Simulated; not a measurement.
**Formation energy and levels of the vacancy V_N (site 2) in Th3N4 (R-3m)**

Wanted: the transition levels of a vacancy in Th3N4 (R-3m), from a cell of 42 host atoms with 1 N taken out.

Calculated with an electronic-structure code; place-levels on r2SCAN runs: charge-transition levels and formation energies with image-charge correction and potential alignment at the atomic sites.

### 1. The starting structure

The cell holds 41 atoms: 18 Th and 23 N. Cell: a = 7.747 Å, b = 11.620 Å, c = 9.424 Å, α = 78.1°, β = 78.1°, γ = 60.0°. It derives from Th3N4 (space group R-3m). Nearest the centre at fractional (0.812, 0.541, 0.131): Th35 at 2.54 Å, Th8 at 2.54 Å, Th15 at 2.54 Å, Th31 at 2.91 Å, Th37 at 2.91 Å, Th10 at 2.91 Å, N34 at 3.28 Å, N41 at 3.28 Å.

Coordinates:

```xyz
41
Lattice="-3.8735 6.7091 0.0000 -11.6204 0.0000 0.0000 -1.9367 1.1182 9.1548" Properties=species:S:1:pos:R:3 pbc="T T T"
Th    0.0000    0.0000    0.0000
Th   -5.8102    3.3545    6.0933
Th   -1.9367    1.1182    3.0615
N    -5.8102    3.3545    3.6387
N    -1.9367    1.1182    5.5161
N    -3.8735    2.2364    1.1988
N    -3.8735    2.2364    7.9560
Th   -3.8735    0.0000    0.0000
Th   -9.6837    3.3545    6.0933
Th   -5.8102    1.1182    3.0615
N    -9.6837    3.3545    3.6387
N    -5.8102    1.1182    5.5161
N    -7.7469    2.2364    1.1988
N    -7.7469    2.2364    7.9560
Th   -7.7469    0.0000    0.0000
Th  -13.5572    3.3545    6.0933
Th   -9.6837    1.1182    3.0615
N   -13.5572    3.3545    3.6387
N    -9.6837    1.1182    5.5161
N   -11.6204    2.2364    1.1988
N   -11.6204    2.2364    7.9560
Th   -1.9367    3.3545    0.0000
Th   -7.7469    6.7091    6.0933
Th   -3.8735    4.4727    3.0615
N    -7.7469    6.7091    3.6387
N    -3.8735    4.4727    5.5161
N    -5.8102    5.5909    1.1988
N    -5.8102    5.5909    7.9560
Th   -5.8102    3.3545    0.0000
Th  -11.6204    6.7091    6.0933
Th   -7.7469    4.4727    3.0615
N   -11.6204    6.7091    3.6387
N    -7.7469    4.4727    5.5161
N    -9.6837    5.5909    7.9560
Th   -9.6837    3.3545    0.0000
Th  -15.4939    6.7091    6.0933
Th  -11.6204    4.4727    3.0615
N   -15.4939    6.7091    3.6387
N   -11.6204    4.4727    5.5161
N   -13.5572    5.5909    1.1988
N   -13.5572    5.5909    7.9560
```

Screening for the image-charge correction: ε∞ = (9.31, 9.31, 9.00), ε0 = (46.99, 46.99, 51.76), from a response run on this crystal (DFPT, PBEsol) at that run's own cell.

The cell's shortest repeat is 7.7 Å.

### 2. The runs of each charge state

A transition level is the Fermi level at which two charge states cost the same, so each charge needs its own total energy, at its own relaxed structure.

Each atom starts 0.05 Å or so off its site in a random direction. Forces are taken at one point at (¼, ¼, ¼). The cell holds 1 electron fewer than the neutral one, with a uniform background that keeps it neutral on the whole.

The sampling was tested on the host first: at the k-points planned (1x1x1 shifted 0.25 0.25 0.25) its energy lies -0.003 eV an atom from the dense-mesh value, under the bound of 0.02 eV set for this test; that bounds the host's error, not the defect's.

One of the inputs; charge, spin and start change from state to state.

qp1.relax/input.yaml

```yaml
crystal:
  lattice:
    - [-3.87347498, 6.70905547, -1.0e-08]
    - [-11.62042495, 0.0, 0.0]
    - [-1.93673749, 1.11817593, 9.15480275]
  atoms:
    - { symbol: Th, position: [0.0, 0.0, 0.0] }
    - { symbol: Th, position: [0.38906897, 0.25937932, 0.66558616] }
    - { symbol: Th, position: [0.11093103, 0.07395402, 0.33441384] }
    - { symbol: "N", position: [0.43375619, 0.2891708, 0.39746284] }
    - { symbol: "N", position: [0.06624381, 0.04416254, 0.60253716] }
    - { symbol: "N", position: [0.31150809, 0.20767206, 0.13095148] }
    - { symbol: "N", position: [0.18849191, 0.12566128, 0.86904852] }
    - { symbol: Th, position: [0.0, 0.33333333, 0.0] }
    - { symbol: Th, position: [0.38906897, 0.59271265, 0.66558616] }
    - { symbol: Th, position: [0.11093103, 0.40728735, 0.33441384] }
    - { symbol: "N", position: [0.43375619, 0.62250413, 0.39746284] }
    - { symbol: "N", position: [0.06624381, 0.37749587, 0.60253716] }
    - { symbol: "N", position: [0.31150809, 0.54100539, 0.13095148] }
    - { symbol: "N", position: [0.18849191, 0.45899461, 0.86904852] }
    - { symbol: Th, position: [0.0, 0.66666667, 0.0] }
    - { symbol: Th, position: [0.38906897, 0.92604598, 0.66558616] }
    - { symbol: Th, position: [0.11093103, 0.74062068, 0.33441384] }
    - { symbol: "N", position: [0.43375619, 0.95583746, 0.39746284] }
    - { symbol: "N", position: [0.06624381, 0.7108292, 0.60253716] }
    - { symbol: "N", position: [0.31150809, 0.87433872, 0.13095148] }
    - { symbol: "N", position: [0.18849191, 0.79232794, 0.86904852] }
    - { symbol: Th, position: [0.5, 0.0, 0.0] }
    - { symbol: Th, position: [0.88906897, 0.25937932, 0.66558616] }
    - { symbol: Th, position: [0.61093103, 0.07395402, 0.33441384] }
    - { symbol: "N", position: [0.93375619, 0.2891708, 0.39746284] }
    - { symbol: "N", position: [0.56624381, 0.04416254, 0.60253716] }
    - { symbol: "N", position: [0.81150809, 0.20767206, 0.13095148] }
    - { symbol: "N", position: [0.68849191, 0.12566128, 0.86904852] }
    - { symbol: Th, position: [0.5, 0.33333333, 0.0] }
    - { symbol: Th, position: [0.88906897, 0.59271265, 0.66558616] }
    - { symbol: Th, position: [0.61093103, 0.40728735, 0.33441384] }
    - { symbol: "N", position: [0.93375619, 0.62250413, 0.39746284] }
    - { symbol: "N", position: [0.56624381, 0.37749587, 0.60253716] }
    - { symbol: "N", position: [0.68849191, 0.45899461, 0.86904852] }
    - { symbol: Th, position: [0.5, 0.66666667, 0.0] }
    - { symbol: Th, position: [0.88906897, 0.92604598, 0.66558616] }
    - { symbol: Th, position: [0.61093103, 0.74062068, 0.33441384] }
    - { symbol: "N", position: [0.93375619, 0.95583746, 0.39746284] }
    - { symbol: "N", position: [0.56624381, 0.7108292, 0.60253716] }
    - { symbol: "N", position: [0.81150809, 0.87433872, 0.13095148] }
    - { symbol: "N", position: [0.68849191, 0.79232794, 0.86904852] }
  host:
    repeats: [2, 3, 1]
    atoms:
      - { symbol: Th, position: [0.0, 0.0, 0.0] }
      - { symbol: Th, position: [0.77813795, 0.77813795, 0.66558616] }
      - { symbol: Th, position: [0.22186205, 0.22186205, 0.33441384] }
      - { symbol: "N", position: [0.86751239, 0.86751239, 0.39746284] }
      - { symbol: "N", position: [0.13248761, 0.13248761, 0.60253716] }
      - { symbol: "N", position: [0.62301617, 0.62301617, 0.13095148] }
      - { symbol: "N", position: [0.37698383, 0.37698383, 0.86904852] }
total_charge: 1
basis:
  ecutwfc: 500
  xc_grid: 2
hamiltonian:
  xc: r2scan
kpoints:
  mp_grid: { grid: [1, 1, 1], shift: [0.25, 0.25, 0.25] }
scf:
  occupations: { method: fixed }
  max_iter: 60
output:
  forces: true
  charged_corrections:
    epsilon: [9.31, 9.31, 9.0]
    static_epsilon: [46.99, 46.99, 51.76]
    defect_position: [0.811508, 0.541005, 0.130951]
relax:
  f_tol: 0.02
  max_steps: 80
  random_displacement: { amplitude: 0.05, seed: 8814 }
checkpoint:
  write: "../qp1.relax.run"
  compress: false
  write_wavefunctions: true
  write_every: 100000
```

The run is started by

```bash
$ dft run input.yaml --threads 4 --pin off --max-ram 7536MiB --backend cpu --events-out ev --progress --plain --runs-dir out
```

The run of this state that the levels use, under r2SCAN:

qp1.point/input.yaml

```yaml
crystal:
  checkpoint: "../qp1.relax.run"
  host: checkpoint
total_charge: 1
basis:
  ecutwfc: 500
  xc_grid: 2
hamiltonian:
  xc: r2scan
kpoints:
  mp_grid: { grid: [1, 1, 1], shift: [0.25, 0.25, 0.25] }
scf:
  occupations: { method: fixed }
  max_iter: 60
output:
  forces: true
  eigenvalues: true
  charged_corrections:
    epsilon: [9.31, 9.31, 9.0]
    static_epsilon: [46.99, 46.99, 51.76]
    defect_position: [0.811508, 0.541005, 0.130951]
  eigenstates: { localisation: true }
  populations: true
  band_densities: [{ bands: [v1, v1] }, { bands: [c1, c1] }]
  write_density: true
  write_potential: true
  volumetric_format: npy
checkpoint:
  read: "../qp1.relax.run"
  write: "../qp1.point.run"
  compress: false
  write_wavefunctions: false
  write_every: 100000
```

Relaxations under r2SCAN at one point at (¼, ¼, ¼); times on 4 threads of Arm Neoverse V2, shared host:

```tsv
charge	moment (μB)	occupations	outcome	steps	largest displacement against the far atoms (Å)	time
0	1	fixed	converged	10	0.17	5.1 min
+1	0	fixed	converged	9	0.13	94 s
+2	1	fixed	converged	6	0.16	2.5 min
+3	0	fixed	converged	7	0.19	86 s
+3	2	fixed	converged	9	0.16	3.5 min
```

Single points under r2SCAN at one point at (¼, ¼, ¼); times on 4 threads of Arm Neoverse V2, shared host:

```tsv
charge	moment (μB)	occupations	outcome	time
0	1	fixed	converged	32 s
+1	0	fixed	converged	11 s
+2	1	fixed	converged	33 s
+3	0	fixed	converged	11 s
+3	2	fixed	converged	31 s
```

Distances (Å) from the ideal centre to the nearest atoms after relaxation with r2SCAN:

```tsv
charge	moment (μB)	1.	2.	3.	4.	5.	6.
0	1	Th 2.62	Th 2.63	Th 2.65	Th 2.93	Th 2.96	Th 2.97
+1	0	Th 2.64	Th 2.65	Th 2.66	Th 2.94	Th 2.96	Th 2.96
+2	1	Th 2.67	Th 2.67	Th 2.69	Th 2.96	Th 2.97	Th 2.98
+3	0	Th 2.67	Th 2.69	Th 2.71	Th 3.00	Th 3.01	Th 3.02
+3	2	Th 2.65	Th 2.66	Th 2.69	Th 2.97	Th 2.98	Th 2.98
```

### 3. Placing the levels, r2SCAN

A charged cell interacts with its images and the background, and its potential has another zero than the host's. place-levels removes the first by a point-charge model, screened by the static dielectric constant since the ions have relaxed around the charge, and the second by comparing potentials at atoms far from the defect.

The host is a run of the defect-free crystal in the same cutoffs, grids and k-points, so that basis and sampling errors cancel in part in the differences. The host is run in a cell of 7 atoms on a matching mesh. Its band edges are searched through the zone by a band path, so the gap is smaller than, or equal to, that on the mesh. Chemical potentials are energies per atom of N (N2 molecule), run with the same functional and cutoff.

levels.point.yaml

```yaml
host:
  run: host.point.run
states: [q0_M1.point.run, qp1.point.run, qp2_M1.point.run, qp3.point.run, qp3_M2.point.run]
geometry_from:
  q0_M1.point.run: q0_M1.relax.run
  qp1.point.run: qp1.relax.run
  qp2_M1.point.run: qp2_M1.relax.run
  qp3.point.run: qp3.relax.run
  qp3_M2.point.run: qp3_M2.relax.run
  host.point.run: host.relax.run
chemical_potentials:
  "N":
    energy: -384.812052
    dataset: "<sha256 of the dataset>"
epsilon: [9.31, 9.31, 9.0]
static_epsilon: [46.99, 46.99, 51.76]
vertical:
  - { from: qp1.point.run, to: qp1.point_neutral.run }
  - { from: qp2_M1.point.run, to: qp2_M1.point_neutral.run }
  - { from: qp3.point.run, to: qp3.point_neutral.run }
  - { from: qp3_M2.point.run, to: qp3_M2.point_neutral.run }
```

The run is started by

```bash
$ dft place-levels levels.point.yaml -- --threads 4 --pin off --max-ram 7536MiB
```

Output:

```text
[... repeated set-up lines and file paths are left out, and long positions are rounded to six places ...]
(+3/+2) 0.143 eV above the valence edge, 1.635 eV under the conduction edge
(+2/+1) 1.027 eV above the valence edge, 0.751 eV under the conduction edge
(+1/0) 1.820 eV above the valence edge, in the conduction band
formation energy of charge +3: +1.255 eV with the Fermi level at the valence edge
formation energy of charge +2: +1.399 eV with the Fermi level at the valence edge
formation energy of charge +1: +2.426 eV with the Fermi level at the valence edge
formation energy of charge 0: +4.246 eV with the Fermi level at the valence edge
vertical +1 to 0: no energy, since no alignment is typed
  the change from vertical[0].from (qp1.point.run) to vertical[0].to (qp1.point_neutral.run): by its potential at epsilon [9.31, 9.31, 9] it stands at 0.645 0.526 0.012, with an rms radius of about 4.4 Å (2.1 3.2 2.1 Å across the planes of the cell's [...]
vertical +2 to 0: no energy, since no alignment is typed
  the change from vertical[1].from (qp2_M1.point.run) to vertical[1].to (qp2_M1.point_neutral.run): by its potential at epsilon [9.31, 9.31, 9] it stands at 0.784 0.516 0.099, with an rms radius of about 3.3 Å (1.6 2.3 1.7 Å across the planes of the cell's [...]
vertical +3 to 0: no energy, since no alignment is typed
  the change from vertical[2].from (qp3.point.run) to vertical[2].to (qp3.point_neutral.run): by its potential at epsilon [9.31, 9.31, 9] it stands at 0.799 0.523 0.116, with an rms radius of about 3.0 Å (1.4 2.1 1.6 Å across the planes of the cell's [...]
vertical +3 to 0: no energy, since no alignment is typed
  the change from vertical[3].from (qp3_M2.point.run) to vertical[3].to (qp3_M2.point_neutral.run): by its potential at epsilon [9.31, 9.31, 9] it stands at 0.790 0.521 0.204, with an rms radius of about 4.2 Å (1.8 2.7 2.6 Å across the planes of the cell's [...]
  edges by r2scan, gap 1.778 eV; the host is sampled to repeats of 10.25 Å
  the defect's cells are sampled to repeats of 10.25 Å, like sampling
  charge +3: -247370.0173 eV with its correction of -0.008 eV, at epsilon [46.99, 46.99, 51.76], aligned at sites: -0.1420 eV, mean over 29 atomic sites at or beyond 3.87 Å from the host's site at [0.8109, 0.5414, 0.1309] by the defect at [0.8115, 0.5410, [...]
  charge +2: -247356.1409 eV with its correction of -0.085 eV, at epsilon [46.99, 46.99, 51.76], aligned at sites: -0.1354 eV, mean over 29 atomic sites at or beyond 3.87 Å from the host's site at [0.8109, 0.5414, 0.1309] by the defect at [0.8115, 0.5410, [...]
  charge +1: -247341.3806 eV with its correction of -0.095 eV, at epsilon [46.99, 46.99, 51.76], aligned at sites: -0.1412 eV, mean over 29 atomic sites at or beyond 3.87 Å from the host's site at [0.8109, 0.5414, 0.1309] by the defect at [0.8115, 0.5410, [...]
  charge 0: +0.000 eV for its dipole among its images, +0.000 omitted
  charge +3: states[4] (qp3_M2.point.run) stands 0.250 eV higher, with a moment of 2.00 μB against 0.00
  of states[3] (qp3.point.run): it parts from the run at its places by a charge that spreads by about 1.4 Å along one vector (1.2 Å or more is wide), by its potential at epsilon [9.31, 9.31, 9], taken for that of held ions (one typed too small widens it), [...]
  of states[2] (qp2_M1.point.run): it parts from the run at its places by a charge that spreads by about 1.6 Å along one vector (1.2 Å or more is wide), by its potential at epsilon [9.31, 9.31, 9], taken for that of held ions (one typed too small widens it), [...]
  of states[1] (qp1.point.run): it parts from the run at its places by a charge that spreads by about 3.2 Å along one vector (1.7 Å or more is wide), by its potential at epsilon [9.31, 9.31, 9], taken for that of held ions (one typed too small widens it), [...]
  of states[0] (q0_M1.point.run): stability_check_not_made
  of states[4] (qp3_M2.point.run): it parts from the run at its places by a charge that spreads by about 2.6 Å along one vector (1.6 Å or more is wide), by its potential at epsilon [9.31, 9.31, 9], taken for that of held ions (one typed too small widens it), [...]
  of vertical[0].from (qp1.point.run): its displacements don't fall off away from the defect: farther atoms stand 0.022 Å off the host's places. [...]
  of vertical[0].to (qp1.point_neutral.run): its displacements don't fall off away from the defect: farther atoms stand 0.022 Å off the host's places. [...]
  of vertical[1].from (qp2_M1.point.run): its displacements don't fall off away from the defect: farther atoms stand 0.037 Å off the host's places. [...]
  of vertical[1].to (qp2_M1.point_neutral.run): its displacements don't fall off away from the defect: farther atoms stand 0.037 Å off the host's places. [...]
  of vertical[2].from (qp3.point.run): its displacements don't fall off away from the defect: farther atoms stand 0.066 Å off the host's places. [...]
  of vertical[2].to (qp3.point_neutral.run): its displacements don't fall off away from the defect: farther atoms stand 0.066 Å off the host's places. [...]
  of vertical[3].from (qp3_M2.point.run): its displacements don't fall off away from the defect: farther atoms stand 0.036 Å off the host's places. [...]
  of vertical[3].to (qp3_M2.point_neutral.run): its displacements don't fall off away from the defect: farther atoms stand 0.036 Å off the host's places. [...]
```

It took 0.39 s on 4 threads of Arm Neoverse V2, shared host.

(Part 1 of 2 ends here.)

[Logs are printed without paths, hosts, clocks, repeated set-up lines and the standing remarks that a program may print on its own settings, such as how far it seeks lower states.]

[Hosts, paths, dates, database ids (printed as entryN), source tags and the programs' standing remarks are cut or masked in the printed files.]

[Where a table of states has a column of steps, it counts the stored structures, which are thinned; the runs took as many ionic steps or more.]

[A defect's name tells the site on which it was built; relaxed atoms can leave that site.]

[For some hosts the program warned that the k-mesh of the response run may be too coarse for force constants and the static dielectric constant; such warnings are not shown here.]
